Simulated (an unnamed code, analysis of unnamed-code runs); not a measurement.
# V_H in MgH2 (P4_2/mnm), charge 0

Wanted: the geometry of V_H at charge 0 in MgH2 (P4_2/mnm), and the states that it brings. We take a cell of 72 host atoms with 1 H taken out.

Program: the unnamed code. Level of theory: plane-wave PAW DFT, PBEsol; relaxation and single points of a defect supercell. Results are calculated unless marked as measured.

## 1. Starting point

The cell holds 71 atoms: 24 Mg and 47 H. Cell: a = 8.954 Å, b = 8.954 Å, c = 9.023 Å, α = 90.0°, β = 90.0°, γ = 90.0°. It derives from MgH2 (space group P4_2/mnm). Nearest the centre at fractional (0.402, 0.598, 0.500): Mg25 at 1.93 Å, Mg67 at 1.95 Å, Mg61 at 1.95 Å, H47 at 2.48 Å, H15 at 2.74 Å, H9 at 2.74 Å, H70 at 2.74 Å, H64 at 2.74 Å.

Coordinates:

```xyz
71
Lattice="8.9544 0.0000 0.0000 0.0000 8.9544 0.0000 0.0000 0.0000 9.0232" Properties=species:S:1:pos:R:3 pbc="T T T"
Mg    2.2386    2.2386    1.5039
Mg    0.0000    0.0000    0.0000
H     3.1141    3.1141    0.0000
H     3.6017    0.8755    1.5039
H     1.3631    1.3631    0.0000
H     0.8755    3.6017    1.5039
Mg    2.2386    2.2386    4.5116
Mg    0.0000    0.0000    3.0077
H     3.1141    3.1141    3.0077
H     3.6017    0.8755    4.5116
H     1.3631    1.3631    3.0077
H     0.8755    3.6017    4.5116
Mg    2.2386    2.2386    7.5194
Mg    0.0000    0.0000    6.0155
H     3.1141    3.1141    6.0155
H     3.6017    0.8755    7.5194
H     1.3631    1.3631    6.0155
H     0.8755    3.6017    7.5194
Mg    2.2386    6.7158    1.5039
Mg    0.0000    4.4772    0.0000
H     3.1141    7.5913    0.0000
H     3.6017    5.3527    1.5039
H     1.3631    5.8403    0.0000
H     0.8755    8.0789    1.5039
Mg    2.2386    6.7158    4.5116
Mg    0.0000    4.4772    3.0077
H     3.1141    7.5913    3.0077
H     1.3631    5.8403    3.0077
H     0.8755    8.0789    4.5116
Mg    2.2386    6.7158    7.5194
Mg    0.0000    4.4772    6.0155
H     3.1141    7.5913    6.0155
H     3.6017    5.3527    7.5194
H     1.3631    5.8403    6.0155
H     0.8755    8.0789    7.5194
Mg    6.7158    2.2386    1.5039
Mg    4.4772    0.0000    0.0000
H     7.5913    3.1141    0.0000
H     8.0789    0.8755    1.5039
H     5.8403    1.3631    0.0000
H     5.3527    3.6017    1.5039
Mg    6.7158    2.2386    4.5116
Mg    4.4772    0.0000    3.0077
H     7.5913    3.1141    3.0077
H     8.0789    0.8755    4.5116
H     5.8403    1.3631    3.0077
H     5.3527    3.6017    4.5116
Mg    6.7158    2.2386    7.5194
Mg    4.4772    0.0000    6.0155
H     7.5913    3.1141    6.0155
H     8.0789    0.8755    7.5194
H     5.8403    1.3631    6.0155
H     5.3527    3.6017    7.5194
Mg    6.7158    6.7158    1.5039
Mg    4.4772    4.4772    0.0000
H     7.5913    7.5913    0.0000
H     8.0789    5.3527    1.5039
H     5.8403    5.8403    0.0000
H     5.3527    8.0789    1.5039
Mg    6.7158    6.7158    4.5116
Mg    4.4772    4.4772    3.0077
H     7.5913    7.5913    3.0077
H     8.0789    5.3527    4.5116
H     5.8403    5.8403    3.0077
H     5.3527    8.0789    4.5116
Mg    6.7158    6.7158    7.5194
Mg    4.4772    4.4772    6.0155
H     7.5913    7.5913    6.0155
H     8.0789    5.3527    7.5194
H     5.8403    5.8403    6.0155
H     5.3527    8.0789    7.5194
```

The host's dielectric constants go in as inputs: (4.16, 4.16, 4.21) for the electrons alone, (11.89, 11.89, 8.50) with the ions, from a response run on this crystal (DFPT, PBEsol) at that run's own cell.

The cell's shortest repeat is 9.0 Å.

Spin is on, and the cell's moment is fixed at 1 μB.

## 2. Relaxation, PBEsol

Random displacements of about 0.05 Å break the site symmetry at the start, so that the relaxation can reach a distorted minimum if there is one. Forces are taken at the zone centre alone. The electron count is odd, so at least one spin is unpaired; this run locks the moment at 1 μB.

The input, q0_M1.relax_smeared/input.yaml:

```yaml
crystal:
  lattice:
    - [4.47718515, 0.0, 0.0]
    - [0.0, 4.47718515, 0.0]
    - [0.0, 0.0, 3.0077407]
  atoms:
    - { symbol: Mg, position: [0.5, 0.5, 0.5] }
    - { symbol: Mg, position: [0.0, 0.0, 0.0] }
    - { symbol: H, position: [0.69554375, 0.69554375, 0.0] }
    - { symbol: H, position: [0.80445625, 0.19554375, 0.5] }
    - { symbol: H, position: [0.30445625, 0.30445625, 0.0] }
    - { symbol: H, position: [0.19554375, 0.80445625, 0.5] }
  supercell: [2, 2, 3]
  defects: [{ vacancy: 27 }]
basis:
  ecutwfc: 420
  xc_grid: 2
hamiltonian:
  xc: pbesol
kpoints:
  mp_grid: { grid: [1, 1, 1] }
magnetization:
  spin_polarized: true
  initial_magnetization: 1
  spin_locking: { lock_magnetization: hard }
scf:
  occupations: { method: fermi_dirac, width: 0.01 }
  max_iter: 60
output:
  forces: true
  charged_corrections: { epsilon: [4.16, 4.16, 4.21], static_epsilon: [11.89, 11.89, 8.5] }
relax:
  f_tol: 0.01
  max_steps: 80
  random_displacement: { amplitude: 0.05, seed: 8 }
checkpoint:
  write: "../q0_M1.relax_smeared.run"
  compress: false
  write_wavefunctions: true
  write_every: 100000
```

Run with:

```console
$ dft run input.yaml --threads 4 --pin off --max-ram 7536MiB --backend cpu --events-out ev --progress --plain --runs-dir out
```

Numbers of over 12 decimals in the logs are rounded to 6 here.

The log of the run:

```text
[... repeated set-up lines and file paths are left out, and long positions are rounded to six places ...]
Engine: dft, x86_64-unknown-linux-gnu
Pseudopotentials: kind: paw
Pseudopotential: Mg, paw, valence charge 10, recommended cutoff 420 eV (normal), Mg.paw
Pseudopotential: H, paw, valence charge 1, recommended cutoff 420 eV (normal), H.paw
Functional definition: PBEsol
  exchange = pbesol_x
  correlation = pbesol_c
Crystal: 71 atoms, lattice volume = 723.489 Å³
Basis set: ecut = 420 eV, 14111 PW (Γ), exchange–correlation on 120×120×128 points (8 copies of the dense FFT grid, shifted against one another)
Bands: 215, of which v1, the nominal top of the filled ones, is band 144 counted from 1 (143 counted from 0)
Symmetry: 1 space group operations
k-points: 1
Non-local potential: Mg, projectors of the file, l = 0: 3, l = 1: 2, l = 2: 1
Non-local potential: H, projectors of the file, l = 0: 2, l = 1: 1
PAW form: soft (Blöchl's): semilocal exchange-correlation on the pseudo side does not see the compensation charge
PAW frozen core: Mg, regenerated for the run's functional, and the local potential with it (the file was generated under x = pbe(κ = 0.804, μ = 0.219515), c = pbe(β = 0.066725))
PAW one-centre angular grid: Mg, 110 points (default); XC on 64 Gauss nodes
PAW one-centre angular grid: H, 110 points (default); XC on 64 Gauss nodes
Initial density: superposition of atomic densities (chi_scale 0.1, normalization cell, long waves kept (reshape's long-wave potential 0.02 eV rms))
Starting moments: Σ|m| = 1 μB on 71 of 71 sites
Initial wavefunctions: pseudopotential atomic-orbital guess
Functional: x = pbesol(κ = 0.804, μ = 0.123457), c = pbesol(β = 0.046)
SCF iter   1: F=—  HF=-46650.050351 eV  |F-HF|=—  |Δ(HF+E_count)|=         —  Δρ=3.99e-2 (↑3.98e-2 ↓3.99e-2)  dr2=4.14e1  dr2_m=4.67e-2  M=1.000 μB ∫|m|=1.023 μB  β_m=0.30  ethr=3.10e-3  ⟨swp⟩=6.0  Hψ=1939  notcnv=0  defer=29
preconditioner: auto → Resta (q_TF=auto, 2.339 Å⁻¹)  ε∞=2.7  [insulator: Δε(μ)=1.191 eV  Ē_g=10.453 eV  σ=0.010 eV  W_gap=1.00  n_scr=170 (ndim 8)  ℏωp=13.5 eV  f_vac=0.000  D(μ)=0.00/eV (n_scr^D=0)  ε∞_Penn≈2.7]
spin=Collinear: Resta preconditioning applied to the charge; magnetization (m = ρ↑ − ρ↓) channel mixes plain (no charge-response kernel on spin).
SCF iter   2: F=—  HF=-46641.935903 eV  |F-HF|=—  |Δ(HF+E_count)|=    8.11e0  Δρ=2.70e-2 (↑2.68e-2 ↓2.70e-2)  dr2=1.98e1  dr2_m=2.78e-2  M=1.000 μB ∫|m|=1.023 μB  β_m=0.63  ethr=3.10e-3  ⟨swp⟩=2.0  Hψ=527  notcnv=0  defer=129
SCF iter   3: F=—  HF=-46634.771407 eV  |F-HF|=—  |Δ(HF+E_count)|=    7.16e0  Δρ=2.62e-3 (↑2.62e-3 ↓2.59e-3)  dr2=1.04e-1  dr2_m=5.15e-4  M=1.000 μB ∫|m|=1.048 μB  β_m=0.69  ethr=3.10e-3  ⟨swp⟩=7.0  Hψ=428  notcnv=0  defer=130
SCF iter   4: F=—  HF=-46634.815768 eV  |F-HF|=—  |Δ(HF+E_count)|=   4.44e-2  Δρ=9.66e-4 (↑9.66e-4 ↓9.31e-4)  dr2=1.13e-2  dr2_m=5.62e-5  M=1.000 μB ∫|m|=1.052 μB  β_m=0.81  ethr=3.63e-5  ⟨swp⟩=5.0  Hψ=619  notcnv=0  defer=131
SCF iter   5: F=—  HF=-46634.824822 eV  |F-HF|=—  |Δ(HF+E_count)|=   9.05e-3  Δρ=8.30e-5 (↑7.81e-5 ↓8.30e-5)  dr2=1.35e-4  dr2_m=7.46e-7  M=1.000 μB ∫|m|=1.054 μB  β_m=0.90  ethr=3.94e-6  ⟨swp⟩=3.5  Hψ=415  notcnv=0  defer=131
SCF iter   6: F=—  HF=-46634.825071 eV  |F-HF|=—  |Δ(HF+E_count)|=   2.49e-4  Δρ=1.55e-5 (↑1.46e-5 ↓1.55e-5)  dr2=8.38e-6  dr2_m=1.20e-7  M=1.000 μB ∫|m|=1.054 μB  β_m=0.95  ethr=4.71e-8  ⟨swp⟩=2.0  Hψ=458  notcnv=0  defer=131
SCF iter   7: F=-46634.825078 eV  HF=-46634.825078 eV  |F-HF|=9.08e-8  |Δ(HF+E_count)|=   7.25e-6  Δρ=3.06e-6 (↑3.06e-6 ↓3.06e-6)  dr2=4.39e-7  dr2_m=2.16e-9  M=1.000 μB ∫|m|=1.054 μB  ethr=8.71e-10  ⟨swp⟩=4.0  Hψ=1069  notcnv=0
SCF 1 converged in 7 iterations: F = -46634.825078 eV  dr2 = 4.39e-7
  greatest PAW one-centre occupation: 1.000 electrons in one spin orbital (limit 2), on the Mg atom at site 60 (counted from 0), in its partial waves of l = 0
relax step   1: F+E_penalty+E_count = -46634.82507835 eV  Δ(F+E_penalty+E_count) = +0.000e0 eV  max|allowed force component| = 4.619e-1 eV/Å  Δτ_max = 0.0000 Å  (7 SCF iters, dr2 threshold 2.50e-6 eV, accepted)
[... the SCF cycles and remarks between the steps are left out from here to the last step ...]
relax step   2: F+E_penalty+E_count = -46635.01563196 eV  Δ(F+E_penalty+E_count) = -1.906e-1 eV  max|allowed force component| = 3.429e-1 eV/Å  Δτ_max = 0.1234 Å  (5 SCF iters, dr2 threshold 1.33e-5 eV, accepted)
relax step   3: F+E_penalty+E_count = -46635.19231077 eV  Δ(F+E_penalty+E_count) = -1.767e-1 eV  max|allowed force component| = 1.558e-2 eV/Å  Δτ_max = 0.0789 Å  (5 SCF iters, dr2 threshold 7.35e-6 eV, accepted)
relax step   4: F+E_penalty+E_count = -46635.19231092 eV  Δ(F+E_penalty+E_count) = -1.528e-7 eV  max|allowed force component| = 1.558e-2 eV/Å  Δτ_max = 0.0000 Å  (3 SCF iters, accepted)
SCF iter   1: F=—  HF=-46635.193044 eV  |F-HF|=—  |Δ(HF+E_count)|=         —  Δρ=2.06e-4 (↑2.06e-4 ↓2.03e-4)  dr2=9.02e-4  dr2_m=1.28e-6  M=1.000 μB ∫|m|=1.053 μB  β_m=0.30  ethr=4.34e-6  ⟨swp⟩=6.0  Hψ=1025  notcnv=0  defer=127
SCF iter   2: F=—  HF=-46635.192944 eV  |F-HF|=—  |Δ(HF+E_count)|=   9.98e-5  Δρ=1.46e-4 (↑1.46e-4 ↓1.44e-4)  dr2=4.61e-4  dr2_m=6.87e-7  M=1.000 μB ∫|m|=1.053 μB  β_m=0.65  ethr=3.14e-7  ⟨swp⟩=1.0  Hψ=496  notcnv=0  defer=127
SCF iter   3: F=—  HF=-46635.192833 eV  |F-HF|=—  |Δ(HF+E_count)|=   1.12e-4  Δρ=8.27e-6 (↑8.27e-6 ↓8.27e-6)  dr2=2.08e-6  dr2_m=7.97e-9  M=1.000 μB ∫|m|=1.053 μB  β_m=0.80  ethr=1.61e-7  ⟨swp⟩=2.0  Hψ=524  notcnv=0  defer=127
SCF iter   4: F=—  HF=-46635.192928 eV  |F-HF|=—  |Δ(HF+E_count)|=   9.56e-5  Δρ=2.14e-6 (↑2.05e-6 ↓2.14e-6)  dr2=1.56e-7  dr2_m=4.21e-10  M=1.000 μB ∫|m|=1.053 μB  β_m=0.90  ethr=7.25e-10  ⟨swp⟩=2.0  Hψ=541  notcnv=0  defer=127
SCF iter   5: F=-46635.192929 eV  HF=-46635.192929 eV  |F-HF|=1.44e-9  |Δ(HF+E_count)|=   3.74e-8  Δρ=3.42e-7 (↑3.42e-7 ↓3.40e-7)  dr2=3.03e-9  dr2_m=1.39e-11  M=1.000 μB ∫|m|=1.053 μB  ethr=3.48e-11  ⟨swp⟩=3.0  Hψ=1012  notcnv=0
SCF 5 converged in 5 iterations: F = -46635.192929 eV  dr2 = 3.03e-9
relax step   5: F+E_penalty+E_count = -46635.19292853 eV  Δ(F+E_penalty+E_count) = -6.176e-4 eV  max|allowed force component| = 1.070e-3 eV/Å  Δτ_max = 0.0060 Å  (5 SCF iters, accepted)
NSCF: frozen V_eff on 1 k-points
the search or the solves at the SCF's close may have found levels that the self-consistency loop had missed (the run counts none). By its estimate they hold under 1e-12 electrons; where the run keeps them, the occupations were computed again with them
the band table was solved once a step of the walk had ended and its energy, with any forces and stress, was formed, with the checks that follow a solve (1945 applications of the Hamiltonian). They found nothing against the state; [...]
SCF converged after 5 iterations
Magnetization: 1.0000 μB (144.0000 up, 143.0000 down)
Absolute magnetization: 1.0527 μB (∫|ρ↑−ρ↓|, with the PAW one-centre terms)
Spin contamination: 0.0021 ħ² per cell (⟨S²⟩ above its minimum at these occupations)
Per-site moments (μB) at R_I (Å): [(0.000907233, 0.795334), (0.000462836, 0.794507), (0.00192932, 0.797394), [... 68 left out ...]
Free energy (F): -46635.192929 eV
Harris-Foulkes:  -46635.192929 eV  (|F-HF|=1.44e-9)
Internal energy: -46635.192929 eV  (E = F + TS)
E sigma→0 (E₀):  -46635.192929 eV
Fermi energy:    4.793014 (↑ 5.319003, ↓ 3.461237) eV
--- Per-component energies (eV) ---
  E_band       = -8951.077008
  E_kinetic    = 2474.170272
  E_local      = -41248.456071  (includes V_loc(G=0)·N_el)
  E_nonlocal   = 2364.326837
  E_hartree    = 14783.005349
  E_xc         = -1113.063354
  E_vxc        = -1446.591405  (∫ρ·V_xc dr)
  E_paw        = -6766.333432  (= ΣΔE_a)
  E_vpaw       = -660.476531  (= ΣTr[D̂ρ^β])
  E_aug_tail   = -0.060841  (compensation charges beyond the density's cutoff)
  E_ewald      = -17130.194384
  E_core_change = 1.412694  (= ΣΔE_core)
  E_smearing   = -0.000000  (= −TS)
  E_closure    = 0.000000  (closes the sum)
  Σ components = -46635.192929   (vs F -46635.192929, Δ=0.00e0)
--- Forces (eV/Å), atoms counted from 1 ---
  atom   1  Mg    -0.00047781     0.00015495     0.00001990
  atom   2  Mg     0.00074667    -0.00087640    -0.00020932
  [... 6 atoms left out ...]
  atom   9  H      0.00029958     0.00004107    -0.00025857
  [... 5 atoms left out ...]
  atom  15  H     -0.00032354     0.00012562    -0.00035522
  [... 9 atoms left out ...]
  atom  25  Mg     0.00055992    -0.00106992     0.00000385
  [... 2 atoms left out ...]
  atom  28  H      0.00001770    -0.00007524     0.00008188
  [... 3 atoms left out ...]
  atom  32  H      0.00014558     0.00018370     0.00039798
  [... 1 atom left out ...]
  atom  34  H     -0.00035754     0.00002776     0.00031074
  [... 12 atoms left out ...]
  atom  47  H     -0.00098093     0.00063120    -0.00000078
  [... 13 atoms left out ...]
  atom  61  Mg    -0.00017029    -0.00004185    -0.00032669
  [... 5 atoms left out ...]
  atom  67  Mg    -0.00078432     0.00061931     0.00040627
  [... 2 atoms left out ...]
  atom  70  H      0.00039277     0.00038190    -0.00027726
  [... 1 atom left out ...]
  max |Σ_I F_I| component: 1.96e-5 eV/Å
--- Band table (eV) ---
  k-point 0 ↑: bands = ["-71.3910", "-71.3573", "-71.3563", "-71.2977", [... 207 left out ...] "13.6680", "13.6699", "13.7264", "13.7368"]
  k-point 0 ↓: bands = ["-71.3726", "-71.3391", "-71.3380", "-71.2947", [... 207 left out ...] "13.6881", "13.7288", "13.7604", "13.7918"]
--- Relaxed structure (5 steps of the walk, 5 accepted, 0 SCFs on fresh bases) ---
  F+E_penalty+E_count = -46635.19292853 eV   max|allowed force component| = 1.070e-3 eV/Å
  atoms:
    - { symbol: Mg, position: [0.248841, 0.249755, 0.166256] }
    - { symbol: Mg, position: [-0.000240, -0.000161, -0.000280] }
    [... 6 atoms left out ...]
    - { symbol: H, position: [0.346095, 0.348775, 0.332617] }
    [... 5 atoms left out ...]
    - { symbol: H, position: [0.346146, 0.348746, 0.666832] }
    [... 9 atoms left out ...]
    - { symbol: Mg, position: [0.250158, 0.749492, 0.499708] }
    [... 2 atoms left out ...]
    - { symbol: H, position: [0.152538, 0.651657, 0.333426] }
    [... 3 atoms left out ...]
    - { symbol: H, position: [0.347958, 0.847079, 0.665999] }
    [... 1 atom left out ...]
    - { symbol: H, position: [0.152569, 0.651624, 0.665966] }
    [... 12 atoms left out ...]
    - { symbol: H, position: [0.595407, 0.404259, 0.499696] }
    [... 13 atoms left out ...]
    - { symbol: Mg, position: [0.499654, 0.499955, 0.331317] }
    [... 5 atoms left out ...]
    - { symbol: Mg, position: [0.499707, 0.499908, 0.668112] }
    [... 2 atoms left out ...]
    - { symbol: H, position: [0.650844, 0.653486, 0.666840] }
    [... 1 atom left out ...]
```

Run time: 18 s. Hardware: 4 threads of Intel Xeon Platinum 8488C (Sapphire Rapids), shared host; peak memory 1.2 GiB; 66 s of CPU time.

Relaxation path:

```csv
step,energy less that of the first step (eV),largest force component (eV/Å)
1,0.0000,0.4619
2,-0.1906,0.3429
3,-0.3672,0.0156
4,-0.3672,0.0156
5,-0.3679,0.0011
```

The atoms that moved most (Å, from the sites as typed, ahead of the random displacement, the mean shift of all atoms taken out):

```csv
atom,dx,dy,dz,length
H47,-0.015,0.016,0.000,0.022
H65,0.008,0.019,0.000,0.020
H12,-0.019,-0.008,0.000,0.020
Mg67,0.003,-0.003,0.016,0.016
Mg61,0.003,-0.003,-0.016,0.016
H3,0.004,-0.012,0.000,0.013
H34,0.009,-0.008,-0.004,0.012
H58,0.012,-0.004,0.000,0.012
```

The largest force component ends at 0.0011 eV/Å, within the tolerance of 0.01 eV/Å. The energy fell by 0.37 eV, counted from the randomly displaced start.

Neighbours of the ideal centre at the end:

```csv
atom,distance (Å)
Mg25,1.924
Mg67,1.957
Mg61,1.961
H47,2.448
H32,2.732
H70,2.733
H34,2.734
H27,2.734
H64,2.736
H15,2.737
H28,2.737
H9,2.740
```

(Part 1 of 2 ends here.)

[Logs are printed without paths, hosts, clocks, repeated set-up lines and the standing remarks that a program may print on its own settings, such as how far it seeks lower states.]

[Hosts, paths, dates, database ids (printed as entryN), source tags and the programs' standing remarks are cut or masked in the printed files.]

[A defect's name tells the site on which it was built; relaxed atoms can leave that site.]

[For some hosts the program warned that the k-mesh of the response run may be too coarse for force constants and the static dielectric constant; such warnings are not shown here.]
